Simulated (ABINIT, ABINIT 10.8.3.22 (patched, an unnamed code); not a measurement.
**How the form of the self-energy moves the gap of NaH (Fm-3m)**

How much does the gap of NaH (Fm-3m) depend on the approximation to the self-energy?

Main program and level: ABINIT 10.8.3.22 (patched build); PBE and many-body steps on it, plane waves.

## Step 1: The structure

The structure is cubic, space group Fm-3m (No. 225). The conventional cell has a = 4.773 Å, b = 4.773 Å, c = 4.773 Å, α = 90.00°, β = 90.00°, γ = 90.00°. Na has 6 H at 2.39 Å nearest. H has 6 Na at 2.39 Å nearest. Farther neighbours are not listed.

The cell and positions are those that the Materials Project relaxed with its own functionals (PBE, PBE+U or r2SCAN), kept fixed.

## Step 2: Empty states on the mesh, 4×4×4 mesh, 94 bands

This step: ABINIT 10.8.3.22 (patched build); DFT, PBE, plane waves, norm-conserving pseudopotentials.

The sums over transitions need many empty states on a uniform mesh; this step solves for them.

The input, run.abi:

```
acell 3*1.0 Angstrom
rprim 
  -0.000000000000 2.386421665200 2.386421665200
  2.386421665200 -0.000000000000 2.386421665200
  2.386421665200 2.386421665200 -0.000000000000
ntypat 2
znucl 11 1
natom 2
typat 1 2
xred 
  0.000000000000 0.000000000000 0.000000000000
  0.500000000000 0.500000000000 0.500000000000
pp_dirpath "pseudos"
pseudos "Na.upf, H.upf"
ecut 38
ngkpt 4 4 4
nshiftk 1
shiftk 0 0 0
kptopt 1
chksymbreak 0
iscf -2
irdden 1
istwfk *1
nband 94
nbdbuf 8
tolwfr 1e-09
nstep 60
prtvol 0
indata_prefix "in"
outdata_prefix "out"
tmpdata_prefix "tmp"
```

On the command line:

```console
> abinit run.abi > log
```

Numbers of over 12 decimals in the logs are rounded to 6 here.

What it wrote:

```text
.Version 10.8.3.22 of ABINIT. v10.8.2 released Aug 2026.

 Symmetries : space group Fm -3 m (#225); Bravais cF (face-center cubic)
[... echo of the input left out ...]
== DATASET  1 ==================================================================
-   mpi_nproc: 1, omp_nthreads: -1 (-1 if OMP is not activated)

--- !DatasetInfo
iteration_state: {dtset: 1, }
dimensions: {natom: 2, nkpt: 8, mband: 94, nsppol: 1, nspinor: 1, nspden: 1, mpw: 2085, }
cutoff_energies: {ecut:  38.0, pawecutdg:  -1.0, }
[...]
4.21870    4.21870    4.24174    4.24174    4.24174    4.30994    4.34458    4.39814
   4.39814    4.39814    4.41819    4.41819    4.41819    4.45511    4.45511    4.45511
   4.47271    4.47271    4.47312    4.47312    4.47313    4.51260
 prteigrs : prtvol=0 or 1, do not print more k-points.

== END DATASET(S) ==============================================================
================================================================================

 -outvars: echo values of variables after computation  --------
            nband          94
             nkpt           8
          spgroup         225
 [... the other variables as echoed above ...]

 Calculation completed.
```

It took 22 s on 1 MPI rank of Arm Neoverse V2, shared host; peak memory 0.08 GiB.

This step gave:

| Item | Value |
| --- | --- |
| gap | 3.829 eV |
| k of the valence top | -0.25, 0.5, 0.25 |
| k of the conduction bottom | 0.5, 0, 0 |
| least direct gap | 4.708 eV |
| k points computed | 8 |
| lowest point of the top converged band, above the valence top | 110.5533 eV |

On this mesh the gap is 3.829 eV.

The density comes from a self-consistent run that is not shown.

## Step 3: Screening, 4×4×4 mesh, 38 bands, screening to 141.5 eV

The RPA dielectric matrix is built and inverted for each q.

This step: RPA screening on PBE, plane waves, norm-conserving pseudopotentials.

run.abi: that of step 2 with these lines changed.

```diff
@@ -20,10 +20,11 @@
 chksymbreak 0
-iscf -2
-irdden 1
 istwfk *1
-nband 94
-nbdbuf 8
-tolwfr 1e-09
-nstep 60
-prtvol 0
+occopt 1
+irdwfk 1
+optdriver 3
+nband 38
+ecuteps 5.2
+inclvkb 2
+awtr 1
+symchi 1
 indata_prefix "in"
```

On the command line:

```console
> abinit run.abi > log
```

What it wrote:

```text
.Version 10.8.3.22 of ABINIT. v10.8.2 released Aug 2026.

 Symmetries : space group Fm -3 m (#225); Bravais cF (face-center cubic)
[... echo of the input left out ...]
== DATASET  1 ==================================================================
-   mpi_nproc: 1, omp_nthreads: -1 (-1 if OMP is not activated)

--- !DatasetInfo
iteration_state: {dtset: 1, }
dimensions: {natom: 2, nkpt: 8, mband: 38, nsppol: 1, nspinor: 1, nspden: 1, mpw: 2085, }
cutoff_energies: {ecut:  38.0, pawecutdg:  -1.0, }
electrons: {nelect:   1.00000000E+01, charge:   0.00000000E+00, occopt:   1.00000000E+00, tsmear:   1.00000000E-02, }

 SCREENING: Calculation of the susceptibility and dielectric matrices

 Based on a program developped by R.W. Godby, V. Olevano, G. Onida, and L. Reining.
 Incorporated in ABINIT by V. Olevano, G.-M. Rignanese, and M. Torrent.
.Using double precision arithmetic ; gwpc =  8

[... cell and pseudopotentials left out ...]
--------------------------------------------------------------------------------

 ==== K-mesh for the wavefunctions ====
 Number of points in the irreducible wedge :     8
[... list of points left out ...]
 Together with 48 symmetry operations and time-reversal symmetry
 yields    64 points in the full Brillouin Zone.

 ==== Q-mesh for the screening function ====
 Number of points in the irreducible wedge :     8
[... list of points left out ...]
 Together with 48 symmetry operations and time-reversal symmetry
 yields    64 points in the full Brillouin Zone.

 setmesh: FFT mesh size selected  =    24x   24x   24
          total number of points  =        13824

 vcoul_init : cutoff-mode = AUXILIARY_FUNCTION
 q-points for optical limit:   1
     1)      0.000010    0.000020    0.000030

- screening: taking advantage of time-reversal symmetry
- Maximum band index for partially occupied states nbvw = 5
- Remaining bands to be divided among processors   nbcw = 33
- Number of bands treated by each node ~33

 Number of electrons calculated from density =   10.0000; Expected =   10.0000
 average of density, n =  0.054517
 r_s =    1.6360
 omega_plasma =   22.5228 [eV]

 calculating chi0 at frequencies [eV] :
  1    0.000000E+00    0.000000E+00
  2    0.000000E+00    2.252276E+01

--------------------------------------------------------------------------------
  q-point number  1        q = ( 0.000000, 0.000000, 0.000000) [r.l.u.]
--------------------------------------------------------------------------------
[... chi0 elements left out ...]
 For q-point:  0.000010 0.000020 0.000030
  dielectric constant =   2.8837
  dielectric constant without local fields =   3.1909

  Average fulfillment of the sum rule on Im[epsilon] for q-point    1 :     41.17  [%]
[... wings left out ...]
  q-point number  2        q = ( 0.250000, 0.000000, 0.000000) [r.l.u.]
--------------------------------------------------------------------------------
[... chi0 elements left out ...]
  Average fulfillment of the sum rule on Im[epsilon] for q-point    2 :     53.72  [%]

 [... 6 further q-points ...]
```

Run time: 5.7 s. Hardware: 1 MPI rank; peak memory 0.14 GiB.

Numbers from this step:

- ε∞ with local fields, on this mesh, along the program's q direction: 2.884
- the same without local fields: 3.191
- plasma frequency: 22.52 eV
- plane waves in the screening matrix: 113

Local fields lower ε∞ by 10 %. On a Γ-centred mesh this coarse the value itself is usually too large, while a short band sum pulls it down.

## Step 4: G0W0, Godby-Needs plasmon pole

The self-energy is evaluated for the states that the input lists, and the levels follow from it, in one-shot runs by the linearised quasiparticle equation.

This step: G0W0 on PBE, plane waves, norm-conserving pseudopotentials.

run.abi: that of step 3 with these lines changed.

```diff
@@ -23,8 +23,19 @@
 irdwfk 1
-optdriver 3
+optdriver 4
 nband 38
+gwcalctyp 0
+ecutsigx 38
+symsigma 1
+nkptgw 3
+kptgw 
+  -0.2500000000 0.5000000000 0.2500000000
+  0.5000000000 0.0000000000 0.0000000000
+  0.0000000000 0.0000000000 0.0000000000
+bdgw 
+  4 7
+  3 7
+  2 9
 ecuteps 5.2
-inclvkb 2
-awtr 1
-symchi 1
+irdscr 1
+ppmodel 1
 indata_prefix "in"
```

On the command line:

```console
> abinit run.abi > log
```

What it wrote:

```text
.Version 10.8.3.22 of ABINIT. v10.8.2 released Aug 2026.

 Symmetries : space group Fm -3 m (#225); Bravais cF (face-center cubic)
[... echo of the input left out ...]
== DATASET  1 ==================================================================
-   mpi_nproc: 1, omp_nthreads: -1 (-1 if OMP is not activated)

--- !DatasetInfo
iteration_state: {dtset: 1, }
dimensions: {natom: 2, nkpt: 8, mband: 38, nsppol: 1, nspinor: 1, nspden: 1, mpw: 2085, }
cutoff_energies: {ecut:  38.0, pawecutdg:  -1.0, }
electrons: {nelect:   1.00000000E+01, charge:   0.00000000E+00, occopt:   1.00000000E+00, tsmear:   1.00000000E-02, }

 SIGMA: Calculation of the GW corrections

 Based on a program developped by R.W. Godby, V. Olevano, G. Onida, and L. Reining.
 Incorporated in ABINIT by V. Olevano, G.-M. Rignanese, and M. Torrent.
.Using double precision arithmetic ; gwpc =  8

[... cell and pseudopotentials left out ...]
--------------------------------------------------------------------------------

 ==== K-mesh for the wavefunctions ====
 Number of points in the irreducible wedge :     8
[... list of points left out ...]
 Together with 48 symmetry operations and time-reversal symmetry
 yields    64 points in the full Brillouin Zone.

 ==== Q-mesh for screening function ====
 Number of points in the irreducible wedge :     8
[... list of points left out ...]
 Together with 48 symmetry operations and time-reversal symmetry
 yields    64 points in the full Brillouin Zone.

 vcoul_init : cutoff-mode = AUXILIARY_FUNCTION
 q-points for optical limit:   1
     1)      0.000010    0.000020    0.000030
 setmesh: FFT mesh size selected  =    36x   36x   36
          total number of points  =        46656

 Number of electrons calculated from density =   10.0000; Expected =   10.0000
 average of density, n =  0.054517
 r_s =    1.6360
 omega_plasma =   22.5228 [eV]

 === KS Band Gaps ===
  >>>> For spin  1
   Minimum direct gap =   4.7080 [eV], located at k-point      :   0.5000  0.0000  0.0000
   Fundamental gap    =   3.8291 [eV], Top of valence bands at :  -0.2500  0.5000  0.2500
                                       Bottom of conduction at :   0.5000  0.0000  0.0000
 SIGMA fundamental parameters:
 PLASMON POLE MODEL  1
 number of plane-waves for SigmaX                 2085
 number of plane-waves for SigmaC and W            113
 number of plane-waves for wavefunctions          2085
 number of bands                                    38
 number of independent spin polarizations            1
 number of spinorial components                      1
 number of k-points in IBZ                           8
 number of q-points in IBZ                           8
 number of symmetry operations                      48
 number of k-points in BZ                           64
 number of q-points in BZ                           64
 number of frequencies for dSigma/dE                 9
 frequency step for dSigma/dE [eV]                0.25
 number of omega for Sigma on real axis              0
 max omega for Sigma on real axis  [eV]           0.00
 zcut for avoiding poles [eV]                     0.10

 EPSILON^-1 parameters (SCR file):
 dimension of the eps^-1 matrix on file            113
 dimension of the eps^-1 matrix used               113
 number of plane-waves for wavefunctions          2085
 number of bands                                    38
 number of q-points in IBZ                           8
 number of frequencies                               2
 number of real frequencies                          1
 number of imag frequencies                          1

 matrix elements of self-energy operator (all in [eV])

 Perturbative Calculation

--- !SelfEnergy_ee
iteration_state: {dtset: 1, }
kpoint     : [  -0.250,    0.500,    0.250, ]
spin       : 1
KS_gap     :    6.132
QP_gap     :    8.403
Delta_QP_KS:    2.271
data: !SigmaeeData |
     Band     E0 <VxcDFT>   SigX SigC(E0)      Z dSigC/dE  Sig(E)    E-E0       E
        4 -22.617 -29.035 -40.946   5.739   0.800  -0.250 -33.973  -4.938 -27.555
        5  -0.504 -10.693 -14.267   1.724   0.770  -0.299 -12.117  -1.424  -1.928
        6   5.628  -7.523  -3.223  -3.268   0.820  -0.219  -6.676   0.847   6.475
        7   5.628  -7.523  -3.223  -3.268   0.820  -0.219  -6.676   0.847   6.475

--- !SelfEnergy_ee
iteration_state: {dtset: 1, }
kpoint     : [   0.500,    0.000,    0.000, ]
spin       : 1
KS_gap     :    4.708
QP_gap     :    6.955
Delta_QP_KS:    2.247
data: !SigmaeeData |
     Band     E0 <VxcDFT>   SigX SigC(E0)      Z dSigC/dE  Sig(E)    E-E0       E
        3 -22.592 -29.105 -41.016   5.758   0.799  -0.252 -34.021  -4.917 -27.508
        4 -22.592 -29.105 -41.016   5.758   0.799  -0.252 -34.021  -4.917 -27.508
[...]
--- !SelfEnergy_ee
iteration_state: {dtset: 1, }
kpoint     : [   0.000,    0.000,    0.000, ]
spin       : 1
KS_gap     :   14.468
QP_gap     :   17.398
Delta_QP_KS:    2.931
data: !SigmaeeData |
     Band     E0 <VxcDFT>   SigX SigC(E0)      Z dSigC/dE  Sig(E)    E-E0       E
[...]
7  15.444  -6.474  -1.257  -4.427   0.889  -0.124  -5.771   0.702  16.147
        8  15.444  -6.474  -1.257  -4.427   0.889  -0.124  -5.771   0.702  16.147
        9  15.444  -6.474  -1.257  -4.427   0.889  -0.124  -5.771   0.702  16.147

== END DATASET(S) ==============================================================
================================================================================

 -outvars: echo values of variables after computation  --------
           etotal      0.0000000000E+00
            nband          38
             nkpt           8
          spgroup         225
 [... the other variables as echoed above ...]

 Calculation completed.
```

Wall time 5.8 s (1 MPI rank); peak memory 0.15 GiB.

This step gave:

* G0W0 gap on the points computed: 5.996 eV
* starting gap on the mesh: 3.829 eV
* k of the valence top: -0.25, 0.5, 0.25
* k of the conduction bottom: 0.5, 0, 0
* Z at the valence top: 0.77
* Z at the conduction bottom: 0.83
* least direct G0W0 gap on the computed points: 6.955 eV

The gap on the mesh goes from 3.83 eV to 6.00 eV, a correction of +2.17 eV.

## Step 5: G0W0, Hybertsen-Louie plasmon pole

run.abi: that of step 4 with these lines changed.

```diff
@@ -39,3 +39,3 @@
 irdscr 1
-ppmodel 1
+ppmodel 2
 indata_prefix "in"
```

On the command line:

```console
> abinit run.abi > log
```

What it wrote:

```text
.Version 10.8.3.22 of ABINIT. v10.8.2 released Aug 2026.

 Symmetries : space group Fm -3 m (#225); Bravais cF (face-center cubic)
[... echo of the input left out ...]
== DATASET  1 ==================================================================
-   mpi_nproc: 1, omp_nthreads: -1 (-1 if OMP is not activated)

--- !DatasetInfo
iteration_state: {dtset: 1, }
dimensions: {natom: 2, nkpt: 8, mband: 38, nsppol: 1, nspinor: 1, nspden: 1, mpw: 2085, }
cutoff_energies: {ecut:  38.0, pawecutdg:  -1.0, }
electrons: {nelect:   1.00000000E+01, charge:   0.00000000E+00, occopt:   1.00000000E+00, tsmear:   1.00000000E-02, }

 SIGMA: Calculation of the GW corrections

 Based on a program developped by R.W. Godby, V. Olevano, G. Onida, and L. Reining.
 Incorporated in ABINIT by V. Olevano, G.-M. Rignanese, and M. Torrent.
.Using double precision arithmetic ; gwpc =  8

[... cell and pseudopotentials left out ...]
--------------------------------------------------------------------------------

 ==== K-mesh for the wavefunctions ====
 Number of points in the irreducible wedge :     8
[... list of points left out ...]
 Together with 48 symmetry operations and time-reversal symmetry
 yields    64 points in the full Brillouin Zone.

 ==== Q-mesh for screening function ====
 Number of points in the irreducible wedge :     8
[... list of points left out ...]
 Together with 48 symmetry operations and time-reversal symmetry
 yields    64 points in the full Brillouin Zone.

 vcoul_init : cutoff-mode = AUXILIARY_FUNCTION
 q-points for optical limit:   1
     1)      0.000010    0.000020    0.000030
 setmesh: FFT mesh size selected  =    36x   36x   36
          total number of points  =        46656

 Number of electrons calculated from density =   10.0000; Expected =   10.0000
[...]
number of plane-waves for wavefunctions          2085
 number of bands                                    38
 number of q-points in IBZ                           8
 number of frequencies                               2
 number of real frequencies                          1
 number of imag frequencies                          1

 matrix elements of self-energy operator (all in [eV])

 Perturbative Calculation

--- !SelfEnergy_ee
iteration_state: {dtset: 1, }
kpoint     : [  -0.250,    0.500,    0.250, ]
spin       : 1
KS_gap     :    6.132
QP_gap     :    8.833
Delta_QP_KS:    2.701
data: !SigmaeeData |
     Band     E0 <VxcDFT>   SigX SigC(E0)      Z dSigC/dE  Sig(E)    E-E0       E
        4 -22.617 -29.035 -40.946   6.224   0.856  -0.168 -33.902  -4.868 -27.484
        5  -0.504 -10.693 -14.267   1.225   0.879  -0.138 -12.757  -2.064  -2.568
        6   5.628  -7.523  -3.223  -3.585   0.891  -0.122  -6.886   0.637   6.266
[...]
--- !SelfEnergy_ee
iteration_state: {dtset: 1, }
kpoint     : [   0.500,    0.000,    0.000, ]
spin       : 1
KS_gap     :    4.708
QP_gap     :    7.297
Delta_QP_KS:    2.589
data: !SigmaeeData |
     Band     E0 <VxcDFT>   SigX SigC(E0)      Z dSigC/dE  Sig(E)    E-E0       E
[...]
--- !SelfEnergy_ee
iteration_state: {dtset: 1, }
kpoint     : [   0.000,    0.000,    0.000, ]
spin       : 1
KS_gap     :   14.468
QP_gap     :   18.491
Delta_QP_KS:    4.024
data: !SigmaeeData |
     Band     E0 <VxcDFT>   SigX SigC(E0)      Z dSigC/dE  Sig(E)    E-E0       E
[...]
8  15.444  -6.474  -1.257  -4.323   0.881  -0.135  -5.686   0.788  16.232
        9  15.444  -6.474  -1.257  -4.323   0.881  -0.135  -5.686   0.788  16.232

== END DATASET(S) ==============================================================
================================================================================

 -outvars: echo values of variables after computation  --------
           etotal      0.0000000000E+00
            nband          38
             nkpt           8
          spgroup         225
 [... the other variables as echoed above ...]

 Calculation completed.
```

It took 5.7 s on 1 MPI rank; peak memory 0.15 GiB.

Numbers from this step:

```
G0W0 gap on the points computed              : 6.302 eV
starting gap on the mesh                     : 3.829 eV
k of the valence top                         : -0.25, 0.5, 0.25
k of the conduction bottom                   : 0.5, 0, 0
Z at the valence top                         : 0.879
Z at the conduction bottom                   : 0.894
least direct G0W0 gap on the computed points : 7.297 eV
```

Against G0W0 in ABINIT (4×4×4 mesh, 38 bands, screening to 141.5 eV, Godby-Needs plasmon pole), the gap moves by +0.306 eV.

## Step 6: G0W0, von der Linden-Horsch plasmon pole

run.abi: that of step 5 with these lines changed.

```diff
@@ -39,3 +39,3 @@
 irdscr 1
-ppmodel 2
+ppmodel 3
 indata_prefix "in"
```

On the command line:

```console
> abinit run.abi > log
```

What it wrote:

```text
.Version 10.8.3.22 of ABINIT. v10.8.2 released Aug 2026.

 Symmetries : space group Fm -3 m (#225); Bravais cF (face-center cubic)
[... echo of the input left out ...]
== DATASET  1 ==================================================================
-   mpi_nproc: 1, omp_nthreads: -1 (-1 if OMP is not activated)

--- !DatasetInfo
iteration_state: {dtset: 1, }
dimensions: {natom: 2, nkpt: 8, mband: 38, nsppol: 1, nspinor: 1, nspden: 1, mpw: 2085, }
cutoff_energies: {ecut:  38.0, pawecutdg:  -1.0, }
[...]
Band     E0 <VxcDFT>   SigX SigC(E0)      Z dSigC/dE  Sig(E)    E-E0       E
[...]
8  15.444  -6.474  -1.257  -4.376   0.877  -0.140  -5.736   0.738  16.182
        9  15.444  -6.474  -1.257  -4.376   0.877  -0.140  -5.736   0.738  16.182

== END DATASET(S) ==============================================================
================================================================================

 -outvars: echo values of variables after computation  --------
           etotal      0.0000000000E+00
            nband          38
             nkpt           8
          spgroup         225
 [... the other variables as echoed above ...]

 Calculation completed.
```

Wall time 3.4 s (1 MPI rank); peak memory 0.15 GiB.

This step gave:

```
G0W0 gap on the points computed              : 6.22 eV
starting gap on the mesh                     : 3.829 eV
k of the valence top                         : -0.25, 0.5, 0.25
k of the conduction bottom                   : 0.5, 0, 0
least direct G0W0 gap on the computed points : 7.236 eV
```

Against G0W0 in ABINIT (4×4×4 mesh, 38 bands, screening to 141.5 eV, Godby-Needs plasmon pole), the gap moves by +0.224 eV.

[end of part 1 of 2]

[Paths, hosts, dates, memory and timing lines, banners, echoed tables and standing remarks are left out of the program output.]

[Logs are printed without paths, hosts, clocks, repeated set-up lines and the standing remarks that a program may print on its own settings, such as how far it seeks lower states.]

[Runs of the session that timed out or met a known fault of the program may be left out.]

[Hosts, paths, dates, database ids (printed as entryN), source tags and the programs' standing remarks are cut or masked in the printed files.]

[G0W0 gaps are taken among the corrected bands and points alone; a level outside them can change the order at an edge.]

[Where the unnamed code stands beside ABINIT at settings called matched, ABINIT's density can come from a denser mesh and the files from another edition; pairs whose starting gaps differed by over 0.03 eV were left out, so agreement reads better than it is.]
